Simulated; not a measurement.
# Charge state −1 of V_O (site 1) in HfO2 (P2_1/c)

How does the lattice of HfO2 (P2_1/c) respond to V_O (site 1) at charge −1, and which states lie at the filling edge? The model is a cell of 48 host atoms with 1 O taken out.

Main program and level: unnamed code; plane-wave PAW DFT, r2SCAN; relaxation and single points of a defect supercell at fixed charge in a uniform background.

## 1. The structure

The cell holds 47 atoms: 16 Hf and 31 O. Cell: a = 9.485 Å, b = 8.494 Å, c = 9.485 Å, α = 110.9°, β = 113.8°, γ = 108.0°. It derives from HfO2 (space group P2_1/c). Nearest the centre at fractional (0.618, 0.463, 0.603): Hf15 at 2.14 Å, Hf10 at 2.16 Å, Hf3 at 2.24 Å, Hf8 at 2.25 Å, O43 at 2.53 Å, O24 at 2.57 Å, O17 at 2.65 Å, O20 at 2.65 Å. The cell carries charge −1.

Screening for the image-charge correction: ε∞ = principal values (4.69, 5.07, 5.10), ε0 = principal values (14.94, 18.84, 20.97), from a response run on this crystal (DFPT, PBEsol) at that run's own cell.

The cell's shortest repeat is 8.5 Å.

The total moment is held at 1 μB.

## 2. Geometry, r2SCAN

Each atom starts 0.05 Å or so off its site in a random direction. Forces are taken at one point at (¼, ¼, ¼). The cell holds 1 electron more than the neutral one, with a uniform background that keeps it neutral on the whole. The electron count is odd, so at least one spin is unpaired; this run locks the moment at 1 μB.

qm1_M1.relax/input.yaml reads:

```yaml
crystal:
  lattice:
    - [-5.98994583, 5.18131446, 5.21944673]
    - [4.23950636, -5.18131446, 5.22822711]
    - [5.98994583, 5.18131446, -5.21944673]
  atoms:
    - { symbol: Hf, position: [0.08321707, 0.4922194, 0.86717502] }
    - { symbol: Hf, position: [0.08321707, 0.9922194, 0.36717502] }
    - { symbol: Hf, position: [0.58321707, 0.4922194, 0.36717502] }
    - { symbol: Hf, position: [0.58321707, 0.9922194, 0.86717502] }
    - { symbol: Hf, position: [0.37495562, 0.2577806, 0.84099766] }
    - { symbol: Hf, position: [0.37495562, 0.7577806, 0.34099766] }
    - { symbol: Hf, position: [0.87495562, 0.2577806, 0.34099766] }
    - { symbol: Hf, position: [0.87495562, 0.7577806, 0.84099766] }
    - { symbol: Hf, position: [0.41678293, 0.0077806, 0.13282498] }
    - { symbol: Hf, position: [0.41678293, 0.5077806, 0.63282498] }
    - { symbol: Hf, position: [0.91678293, 0.0077806, 0.63282498] }
    - { symbol: Hf, position: [0.91678293, 0.5077806, 0.13282498] }
    - { symbol: Hf, position: [0.12504438, 0.2422194, 0.15900234] }
    - { symbol: Hf, position: [0.12504438, 0.7422194, 0.65900234] }
    - { symbol: Hf, position: [0.62504438, 0.2422194, 0.65900234] }
    - { symbol: Hf, position: [0.62504438, 0.7422194, 0.15900234] }
    - { symbol: O, position: [0.36039679, 0.2132095, 0.5951843] }
    - { symbol: O, position: [0.36039679, 0.7132095, 0.0951843] }
    - { symbol: O, position: [0.86039679, 0.2132095, 0.0951843] }
    - { symbol: O, position: [0.86039679, 0.7132095, 0.5951843] }
    - { symbol: O, position: [0.3819748, 0.0367905, 0.89718728] }
    - { symbol: O, position: [0.3819748, 0.5367905, 0.39718728] }
    - { symbol: O, position: [0.8819748, 0.0367905, 0.39718728] }
    - { symbol: O, position: [0.8819748, 0.5367905, 0.89718728] }
    - { symbol: O, position: [0.13960321, 0.2867905, 0.4048157] }
    - { symbol: O, position: [0.13960321, 0.7867905, 0.9048157] }
    - { symbol: O, position: [0.63960321, 0.2867905, 0.9048157] }
    - { symbol: O, position: [0.63960321, 0.7867905, 0.4048157] }
    - { symbol: O, position: [0.1180252, 0.4632095, 0.10281272] }
    - { symbol: O, position: [0.1180252, 0.9632095, 0.60281272] }
    - { symbol: O, position: [0.6180252, 0.4632095, 0.60281272] }
    - { symbol: O, position: [0.6180252, 0.9632095, 0.10281272] }
    - { symbol: O, position: [0.33886933, 0.20710291, 0.20170908] }
    - { symbol: O, position: [0.33886933, 0.70710291, 0.70170908] }
    - { symbol: O, position: [0.83886933, 0.20710291, 0.70170908] }
    - { symbol: O, position: [0.83886933, 0.70710291, 0.20170908] }
    - { symbol: O, position: [0.49460617, 0.04289709, 0.38176642] }
    - { symbol: O, position: [0.49460617, 0.54289709, 0.88176642] }
    - { symbol: O, position: [0.99460617, 0.04289709, 0.88176642] }
    - { symbol: O, position: [0.99460617, 0.54289709, 0.38176642] }
    - { symbol: O, position: [0.16113067, 0.29289709, 0.79829092] }
    - { symbol: O, position: [0.16113067, 0.79289709, 0.29829092] }
    - { symbol: O, position: [0.66113067, 0.29289709, 0.29829092] }
    - { symbol: O, position: [0.66113067, 0.79289709, 0.79829092] }
    - { symbol: O, position: [0.00539383, 0.45710291, 0.61823358] }
    - { symbol: O, position: [0.00539383, 0.95710291, 0.11823358] }
    - { symbol: O, position: [0.50539383, 0.45710291, 0.11823358] }
    - { symbol: O, position: [0.50539383, 0.95710291, 0.61823358] }
  supercell: [1, 1, 1]
  defects: [{ vacancy: 30 }]
total_charge: -1
basis:
  ecutwfc: 500
  xc_grid: 2
hamiltonian:
  xc: r2scan
  pseudopotentials: { kind: paw, paw: { folder: soft_1 } }
kpoints:
  mp_grid: { grid: [1, 1, 1], shift: [0.25, 0.25, 0.25] }
magnetization:
  spin_polarized: true
  initial_magnetization: 1
  spin_locking: { lock_magnetization: hard }
scf:
  occupations: { method: fixed }
  max_iter: 80
output:
  forces: true
  charged_corrections:
    epsilon: [[5.04, 0.0, 0.14], [0.0, 5.07, 0.0], [0.14, 0.0, 4.75]]
    static_epsilon: [[20.65, 0.0, 1.35], [0.0, 18.84, 0.0], [1.35, 0.0, 15.26]]
relax:
  f_tol: 0.02
  max_steps: 80
  random_displacement: { amplitude: 0.05, seed: 6013 }
checkpoint:
  write: "../qm1_M1.relax.run"
  compress: false
  write_wavefunctions: true
  write_every: 100000
```

On the command line:

```
$ dft run input.yaml --threads 4 --pin off --max-ram 15073MiB --backend cpu --events-out ev --progress --plain --runs-dir out
```

Numbers of over 12 decimals in the logs are rounded to 6 here.

The log of the run:

```text
[... repeated set-up lines and file paths are left out, and long positions are rounded to six places ...]
Warning: This run holds its total moment fixed (magnetization.spin_locking.lock_magnetization: hard) and mixes its density by anderson or broyden (scf.mixing.algorithm, typed or taken by auto). [...]
Engine: dft, aarch64-unknown-linux-gnu
Pseudopotentials: kind: paw
Pseudopotential: Hf, paw, valence charge 26, recommended cutoff 500 eV (meta_gga), soft_1/Hf.paw
Pseudopotential: O, paw, valence charge 6, recommended cutoff 500 eV (meta_gga), soft_1/O.paw
Functional definition: r2SCAN
  parameter k0 = 0.174
  parameter k1 = 0.065
  parameter a1 = 4.9479
  exchange = r2scan_x(k0 = k0, k1 = k1, a1 = a1)
  correlation = r2scan_c
Crystal: 47 atoms, lattice volume = 553.827 Å³
Basis set: ecut = 500 eV, 14069 PW (Γ), exchange–correlation on 144×128×144 points (8 copies of the dense FFT grid, shifted against one another)
Bands: 363, of which v1, the nominal top of the filled ones, is band 302 counted from 1 (301 counted from 0)
Symmetry: 1 space group operations
k-points: 1
Non-local potential: Hf, projectors of the file, l = 0: 3, l = 1: 2, l = 2: 2, l = 3: 3
Non-local potential: O, projectors of the file, l = 0: 2, l = 1: 2, l = 2: 1
PAW form: soft (Blöchl's): semilocal exchange-correlation on the pseudo side does not see the compensation charge
PAW frozen core: Hf, regenerated for the run's functional (the file was generated under x = pbe(κ = 0.804, μ = 0.219515), c = pbe(β = 0.066725))
PAW frozen core: O, regenerated for the run's functional (the file was generated under x = pbe(κ = 0.804, μ = 0.219515), c = pbe(β = 0.066725))
PAW one-centre angular grid: Hf, 974 points (default); XC on 224 Gauss nodes
PAW one-centre angular grid: O, 302 points (default); XC on 160 Gauss nodes
Initial density: superposition of atomic densities (chi_scale 0.1, normalization cell, long waves kept (reshape's long-wave potential 0.22 eV rms))
Starting moments: Σ|m| = 1 μB on 47 of 47 sites
Initial wavefunctions: pseudopotential atomic-orbital guess
Functional: x = r2scan, c = r2scan; τ floored in thin density (d = 2e-4 eV/Å³)
SCF iter   1: F=—  HF=-269446.941609 eV  |F-HF|=—  |Δ(HF+E_count)|=         —  Δρ=4.20e-2 (↑4.14e-2 ↓4.20e-2)  dr2=3.55e1  dr2_τ=5.98e-1  dr2_m=5.72e-2  M=1.000 μB ∫|m|=1.040 μB  β_m=1.20  ethr=3.10e-3  ⟨swp⟩=4.0  Hψ=1958  notcnv=0  defer=108
preconditioner: auto → Resta (q_TF=auto, 2.767 Å⁻¹)  ε∞=4.6  [insulator: Δε(μ)=0.244 eV  Ē_g=19.823 eV  n_scr=202 (ndim 8)  ℏωp=37.7 eV  f_vac=0.007  ε∞_Penn≈4.6]
spin=Collinear: Resta preconditioning applied to the charge; magnetization (m = ρ↑ − ρ↓) channel mixes plain (no charge-response kernel on spin).
SCF iter   2: F=—  HF=-269444.427759 eV  |F-HF|=—  |Δ(HF+E_count)|=    2.51e0  Δρ=2.87e-2 (↑2.86e-2 ↓2.87e-2)  dr2=1.69e1  dr2_τ=2.02e-1  dr2_m=2.45e-3  M=1.000 μB ∫|m|=1.119 μB  β_m=1.20  ethr=3.10e-3  ⟨swp⟩=2.0  Hψ=1213  notcnv=0  defer=115  κ⁻¹=1.0e0(r=1)
SCF iter   3: F=—  HF=-269443.656235 eV  |F-HF|=—  |Δ(HF+E_count)|=   7.72e-1  Δρ=1.32e-2 (↑1.32e-2 ↓1.30e-2)  dr2=3.78e0  dr2_τ=6.79e-2  dr2_m=4.09e-3  M=1.000 μB ∫|m|=1.214 μB  β_m=1.20  ethr=2.80e-3  ⟨swp⟩=3.0  Hψ=1267  notcnv=0  defer=116  κ⁻¹=1.2e-1(r=2)
SCF iter   4: F=—  HF=-269443.530100 eV  |F-HF|=—  |Δ(HF+E_count)|=   1.26e-1  Δρ=5.75e-3 (↑5.75e-3 ↓4.87e-3)  dr2=7.91e-1  dr2_τ=6.08e-3  dr2_m=8.27e-3  M=1.000 μB ∫|m|=1.217 μB  β_m=1.20  ethr=6.26e-4  ⟨swp⟩=2.5  Hψ=1317  notcnv=0  defer=118  κ⁻¹=1.5e-2(r=3)
SCF iter   5: F=—  HF=-269443.601968 eV  |F-HF|=—  |Δ(HF+E_count)|=   7.19e-2  Δρ=3.93e-3 (↑3.93e-3 ↓3.86e-3)  dr2=4.39e-1  dr2_τ=3.84e-3  dr2_m=9.13e-4  M=1.000 μB ∫|m|=1.162 μB  β_m=1.20  ethr=1.31e-4  ⟨swp⟩=3.5  Hψ=1204  notcnv=0  defer=119  κ⁻¹=5.2e-3(r=4)
SCF iter   6: F=—  HF=-269443.631845 eV  |F-HF|=—  |Δ(HF+E_count)|=   2.99e-2  Δρ=1.87e-3 (↑1.79e-3 ↓1.87e-3)  dr2=6.94e-2  dr2_τ=1.42e-3  dr2_m=3.59e-3  M=1.000 μB ∫|m|=1.092 μB  β_m=1.20  ethr=7.29e-5  ⟨swp⟩=4.0  Hψ=1618  notcnv=0  defer=119  κ⁻¹=1.3e-3(r=5)
SCF iter   7: F=—  HF=-269443.650183 eV  |F-HF|=—  |Δ(HF+E_count)|=   1.83e-2  Δρ=1.52e-3 (↑1.52e-3 ↓1.39e-3)  dr2=5.67e-2  dr2_τ=7.06e-4  dr2_m=1.42e-3  M=1.000 μB ∫|m|=1.095 μB  β_m=1.20  ethr=1.15e-5  ⟨swp⟩=3.0  Hψ=1299  notcnv=0  defer=119  κ⁻¹=6.2e-4(r=6)
SCF iter   8: F=—  HF=-269443.650311 eV  |F-HF|=—  |Δ(HF+E_count)|=   1.28e-4  Δρ=1.11e-3 (↑1.04e-3 ↓1.11e-3)  dr2=2.60e-2  dr2_τ=3.80e-4  dr2_m=1.97e-4  M=1.000 μB ∫|m|=1.114 μB  β_m=1.20  ethr=9.40e-6  ⟨swp⟩=3.0  Hψ=1205  notcnv=0  defer=119  κ⁻¹=2.9e-4(r=7)
SCF iter   9: F=—  HF=-269443.649426 eV  |F-HF|=—  |Δ(HF+E_count)|=   8.86e-4  Δρ=4.32e-4 (↑4.32e-4 ↓3.65e-4)  dr2=4.15e-3  dr2_τ=6.46e-5  dr2_m=1.37e-4  M=1.000 μB ∫|m|=1.133 μB  β_m=1.20  ethr=4.32e-6  ⟨swp⟩=3.0  Hψ=1200  notcnv=0  defer=119  κ⁻¹=3.2e-5(r=8)
SCF iter  10: F=—  HF=-269443.650578 eV  |F-HF|=—  |Δ(HF+E_count)|=   1.15e-3  Δρ=2.53e-4 (↑2.53e-4 ↓2.29e-4)  dr2=1.33e-3  dr2_τ=1.86e-5  dr2_m=2.36e-5  M=1.000 μB ∫|m|=1.127 μB  β_m=1.20  ethr=6.88e-7  ⟨swp⟩=2.0  Hψ=1264  notcnv=0  defer=119  κ⁻¹=2.9e-5(r=8)
SCF iter  11: F=—  HF=-269443.650987 eV  |F-HF|=—  |Δ(HF+E_count)|=   4.08e-4  Δρ=1.32e-4 (↑1.31e-4 ↓1.32e-4)  dr2=2.22e-4  dr2_τ=6.32e-6  dr2_m=2.80e-6  M=1.000 μB ∫|m|=1.122 μB  β_m=1.20  ethr=2.20e-7  ⟨swp⟩=3.0  Hψ=1222  notcnv=0  defer=119  κ⁻¹=3.2e-5(r=8)
SCF iter  12: F=—  HF=-269443.651129 eV  |F-HF|=—  |Δ(HF+E_count)|=   1.42e-4  Δρ=1.00e-4 (↑1.00e-4 ↓9.68e-5)  dr2=1.46e-4  dr2_τ=2.48e-6  dr2_m=1.01e-6  M=1.000 μB ∫|m|=1.122 μB  β_m=1.20  ethr=3.68e-8  ⟨swp⟩=2.0  Hψ=1203  notcnv=0  defer=119  κ⁻¹=3.1e-5(r=8)
SCF iter  13: F=—  HF=-269443.651212 eV  |F-HF|=—  |Δ(HF+E_count)|=   8.25e-5  Δρ=4.24e-5 (↑4.24e-5 ↓4.13e-5)  dr2=3.24e-5  dr2_τ=5.38e-7  dr2_m=7.16e-7  M=1.000 μB ∫|m|=1.120 μB  β_m=1.20  ethr=2.42e-8  ⟨swp⟩=3.0  Hψ=1217  notcnv=0  defer=119  κ⁻¹=2.1e-5(r=8)
SCF iter  14: F=—  HF=-269443.651215 eV  |F-HF|=—  |Δ(HF+E_count)|=   3.49e-6  Δρ=1.53e-5 (↑1.53e-5 ↓1.48e-5)  dr2=4.02e-6  dr2_τ=5.37e-8  dr2_m=8.25e-8  M=1.000 μB ∫|m|=1.120 μB  β_m=1.20  ethr=1.66e-9  ⟨swp⟩=2.0  Hψ=2393  notcnv=0  κ⁻¹=8.2e-5(r=8)
SCF iter  15: F=-269443.651219 eV  HF=-269443.651217 eV  |F-HF|=2.08e-6  |Δ(HF+E_count)|=   1.42e-6  Δρ=9.33e-6 (↑9.18e-6 ↓9.33e-6)  dr2=1.64e-6  dr2_τ=2.25e-8  dr2_m=6.82e-9  M=1.000 μB ∫|m|=1.120 μB  ethr=6.67e-10  ⟨swp⟩=3.0  Hψ=1925  notcnv=0
SCF 1 converged in 15 iterations: F = -269443.651219 eV  dr2 = 1.64e-6
  greatest PAW one-centre occupation: 0.999 electrons in one spin orbital (limit 2), on the Hf atom at site 5 (counted from 0), in its partial waves of l = 3
[...]
SCF iter   4: F=—  HF=-269445.090668 eV  |F-HF|=—  |Δ(HF+E_count)|=   7.46e-6  Δρ=4.81e-5 (↑4.59e-5 ↓4.81e-5)  dr2=2.62e-5  dr2_τ=4.40e-7  dr2_m=2.21e-7  M=1.000 μB ∫|m|=1.097 μB  β_m=1.20  ethr=2.64e-8  ⟨swp⟩=2.5  Hψ=1188  notcnv=0  defer=112  κ⁻¹=1.6e-3(r=3)
SCF iter   5: F=—  HF=-269445.091743 eV  |F-HF|=—  |Δ(HF+E_count)|=   1.07e-3  Δρ=2.57e-5 (↑2.52e-5 ↓2.57e-5)  dr2=8.64e-6  dr2_τ=1.32e-7  dr2_m=3.72e-8  M=1.000 μB ∫|m|=1.097 μB  β_m=1.20  ethr=4.34e-9  ⟨swp⟩=3.0  Hψ=1189  notcnv=0  defer=112  κ⁻¹=5.0e-4(r=4)
SCF iter   6: F=—  HF=-269445.091744 eV  |F-HF|=—  |Δ(HF+E_count)|=   1.69e-6  Δρ=7.61e-6 (↑7.61e-6 ↓7.25e-6)  dr2=1.11e-6  dr2_τ=1.80e-8  dr2_m=2.34e-8  M=1.000 μB ∫|m|=1.097 μB  β_m=1.20  ethr=1.43e-9  ⟨swp⟩=3.0  Hψ=1192  notcnv=0  defer=112  κ⁻¹=1.6e-4(r=5)
SCF iter   7: F=—  HF=-269445.091745 eV  |F-HF|=—  |Δ(HF+E_count)|=   2.16e-7  Δρ=5.33e-6 (↑5.33e-6 ↓5.02e-6)  dr2=4.20e-7  dr2_τ=4.49e-9  dr2_m=5.08e-9  M=1.000 μB ∫|m|=1.097 μB  β_m=1.20  ethr=1.84e-10  ⟨swp⟩=2.0  Hψ=1188  notcnv=0  defer=112  κ⁻¹=2.6e-5(r=6)
SCF iter   8: F=—  HF=-269445.091745 eV  |F-HF|=—  |Δ(HF+E_count)|=   1.62e-7  Δρ=3.53e-6 (↑3.53e-6 ↓3.45e-6)  dr2=1.07e-7  dr2_τ=1.79e-9  dr2_m=9.31e-10  M=1.000 μB ∫|m|=1.097 μB  β_m=1.20  ethr=6.96e-11  ⟨swp⟩=3.0  Hψ=1193  notcnv=0  defer=112  κ⁻¹=8.2e-6(r=7)
SCF iter   9: F=-269445.091745 eV  HF=-269445.091745 eV  |F-HF|=1.01e-8  |Δ(HF+E_count)|=   4.70e-8  Δρ=2.11e-6 (↑2.09e-6 ↓2.11e-6)  dr2=3.78e-8  dr2_τ=5.61e-10  dr2_m=1.69e-10  M=1.000 μB ∫|m|=1.097 μB  ethr=1.66e-11  ⟨swp⟩=4.0  Hψ=2529  notcnv=0
SCF 9 converged in 9 iterations: F = -269445.091745 eV  dr2 = 3.78e-8
relax step   9: F+E_penalty+E_count = -269445.09174487 eV  Δ(F+E_penalty+E_count) = -8.479e-4 eV  max|allowed force component| = 1.854e-2 eV/Å  Δτ_max = 0.0051 Å  (9 SCF iters, accepted)
NSCF: frozen V_eff on 1 k-points
the band table was solved once a step of the walk had ended and its energy, with any forces and stress, was formed, with the checks that follow a solve (2714 applications of the Hamiltonian). They found nothing against the state; [...]
iter 1 solved again at ethr=6.26e-12 eV; its pass at ethr=3.10e-3 eV (dr2=3.78e-8 eV) is discarded
SCF iter   1: F=—  HF=-269445.091745 eV  |F-HF|=—  |Δ(HF+E_count)|=         —  Δρ=2.11e-6 (↑2.09e-6 ↓2.11e-6)  dr2=3.78e-8  dr2_τ=5.61e-10  dr2_m=1.69e-10  M=1.000 μB ∫|m|=1.097 μB  β_m=1.20  ethr=6.26e-12  ⟨swp⟩=2.0  Hψ=2590  notcnv=0
SCF iter   2: F=-269445.091745 eV  HF=-269445.091745 eV  |F-HF|=5.41e-9  |Δ(HF+E_count)|=   7.10e-9  Δρ=1.56e-6 (↑1.56e-6 ↓1.56e-6)  dr2=2.32e-8  dr2_τ=3.07e-10  dr2_m=3.45e-11  M=1.000 μB ∫|m|=1.097 μB  ethr=6.26e-12  ⟨swp⟩=3.0  Hψ=1940  notcnv=0
SCF 10 converged in 2 iterations: F = -269445.091745 eV  dr2 = 2.32e-8
NSCF: frozen V_eff on 1 k-points
the band table was solved once a step of the walk had ended and its energy, with any forces and stress, was formed, with the checks that follow a solve (1972 applications of the Hamiltonian). They found nothing against the state; [...]
SCF converged after 2 iterations
Stability not checked: this state was not tested for a lower state beside it, because the mixer in use, unlike msr1, does not test its closes by its own steps (another_mixer; see scf.mixing.algorithm and scf.lower_state_search)
Magnetization: 1.0000 μB (302.0000 up, 301.0000 down)
Absolute magnetization: 1.1082 μB (∫|ρ↑−ρ↓|, with the PAW one-centre terms)
Spin contamination: 0.0074 ħ² per cell (⟨S²⟩ above its minimum at these occupations)
Per-site moments (μB) at R_I (Å): [(0.00941967, 0.841531), (0.00352914, 0.838827), (0.022662, 0.847774), [... 44 left out ...]
Free energy (F): -269445.091745 eV
Harris-Foulkes:  -269445.091745 eV  (|F-HF|=5.41e-9)
Internal energy: -269445.091745 eV  (E = F + TS)
E sigma→0 (E₀):  -269445.091745 eV
Fermi energy:    16.407539 (↑ 16.407539, ↓ 14.910326) eV
--- Per-component energies (eV) ---
  E_band       = -1206.510302
  E_kinetic    = 11781.269573
  E_local      = -118554.005912  (includes V_loc(G=0)·N_el)
  E_nonlocal   = 2583.242726
  E_hartree    = 56367.504734
  E_xc         = -6253.061728
  E_vxc        = -7683.205469  (∫ρ·V_xc dr)
  E_paw        = -128688.780916  (= ΣΔE_a)
  E_vpaw       = -2493.437917  (= ΣTr[D̂ρ^β])
  E_aug_tail   = 0.009793  (compensation charges beyond the density's cutoff)
  E_vtau       = 424.608990  (kinetic-family band-sum trace: ∫τ·v_τ [+ j·A + Jᵃ·Aᵃ] dr)
  E_ewald      = -86685.424706
  E_core_change = 4.154691  (= ΣΔE_core)
  E_smearing   = -0.000000  (= −TS)
  E_closure    = 0.000000  (closes the sum)
  E_deformation_potential = -22.011442  (in the stress; not in F)
  Σ components = -269445.091745   (vs F -269445.091745, Δ=0.00e0)
--- Forces (eV/Å), atoms counted from 1 ---
  atom   1  Hf    -0.00092638    -0.00338401     0.00176027
  atom   2  Hf     0.00656781    -0.00722149    -0.00727162
  atom   3  Hf    -0.00032698    -0.00007765     0.01590045
  [... 4 atoms left out ...]
  atom   8  Hf     0.00641209     0.00318938    -0.01192416
  [... 1 atom left out ...]
  atom  10  Hf     0.01451611    -0.00063034     0.00661421
  [... 4 atoms left out ...]
  atom  15  Hf    -0.01416324     0.01432443     0.00337360
  [... 1 atom left out ...]
  atom  17  O     -0.00598377     0.00332379    -0.00620991
  [... 2 atoms left out ...]
  atom  20  O      0.00027714     0.00472276    -0.00380166
  [... 1 atom left out ...]
  atom  22  O      0.01039514    -0.00094695    -0.00316640
  [... 1 atom left out ...]
  atom  24  O     -0.00208869    -0.01855019    -0.00054105
  [... 11 atoms left out ...]
  atom  36  O     -0.00553866    -0.00587494     0.00333278
  [... 6 atoms left out ...]
  atom  43  O     -0.00597382     0.00652649     0.00431369
  [... 4 atoms left out ...]
  max |Σ_I F_I| component: 1.27e-3 eV/Å
--- Charged-cell corrections in eV (Makov–Payne, q = -1.000 e, ε = [[20.650, 0.000, 1.350], [0.000, 18.840, 0.000], [1.350, 0.000, 15.260]]) ---
  F (periodic)     = -269445.091745  (uncorrected; the corrections below are reported, never added to it)
  E_corr1          = +0.139415  (monopole, q²α_M/2ε̄L, of the cell on which ε is isotropic)
  F Makov-Payne    = -269444.952330  (F + E_corr1; no measured alignment; for a localised charge, not one spread in a band: unchecked)
  no potential alignment in this run, which stands beside a crystal: run the host's input off dft write-host-input, and read the two finished runs by dft place-levels (neither reads a slab, a wire or a sheet, whose cell leaves a vacuum)
--- Band table (eV) ---
  k-point 0 ↑: bands = ["-49.5949", "-49.5805", "-49.5794", "-49.5747", [... 355 left out ...] "21.5873", "21.6711", "21.7595", "21.8136"]
  k-point 0 ↓: bands = ["-49.5936", "-49.5766", "-49.5755", "-49.5723", [... 355 left out ...] "21.6076", "21.7114", "21.7907", "21.8345"]
--- Relaxed structure (9 steps of the walk, 7 accepted, 0 SCFs on fresh bases) ---
  F+E_penalty+E_count = -269445.09174487 eV   max|allowed force component| = 1.854e-2 eV/Å
  atoms:
    - { symbol: Hf, position: [0.084271, 0.491680, 0.866659] }
    - { symbol: Hf, position: [0.082799, 0.993235, 0.368223] }
    - { symbol: Hf, position: [0.585198, 0.492675, 0.370505] }
    [... 4 atoms left out ...]
    - { symbol: Hf, position: [0.869559, 0.749815, 0.839810] }
    [... 1 atom left out ...]
    - { symbol: Hf, position: [0.429459, 0.507824, 0.636533] }
    [... 4 atoms left out ...]
    - { symbol: Hf, position: [0.625894, 0.255413, 0.661819] }
    [... 1 atom left out ...]
    - { symbol: O, position: [0.362170, 0.213775, 0.594461] }
    [... 2 atoms left out ...]
    - { symbol: O, position: [0.857653, 0.708644, 0.597182] }
    [... 1 atom left out ...]
    - { symbol: O, position: [0.384584, 0.537774, 0.399218] }
    [... 1 atom left out ...]
    - { symbol: O, position: [0.887854, 0.536447, 0.899619] }
    [... 11 atoms left out ...]
    - { symbol: O, position: [0.493783, 0.044901, 0.382254] }
    [... 6 atoms left out ...]
    - { symbol: O, position: [0.661673, 0.794668, 0.793445] }
    [... 4 atoms left out ...]
```

Wall time 7.2 min (4 threads of Arm Neoverse V2, shared host); peak memory 3.3 GiB.

[end of part 1 of 2]

[Logs are printed without paths, hosts, clocks, repeated set-up lines and the standing remarks that a program may print on its own settings, such as how far it seeks lower states.]

[Hosts, paths, dates, database ids (printed as entryN), source tags and the programs' standing remarks are cut or masked in the printed files.]

[A defect's name tells the site on which it was built; relaxed atoms can leave that site.]

[For some hosts the program warned that the k-mesh of the response run may be too coarse for force constants and the static dielectric constant; such warnings are not shown here.]
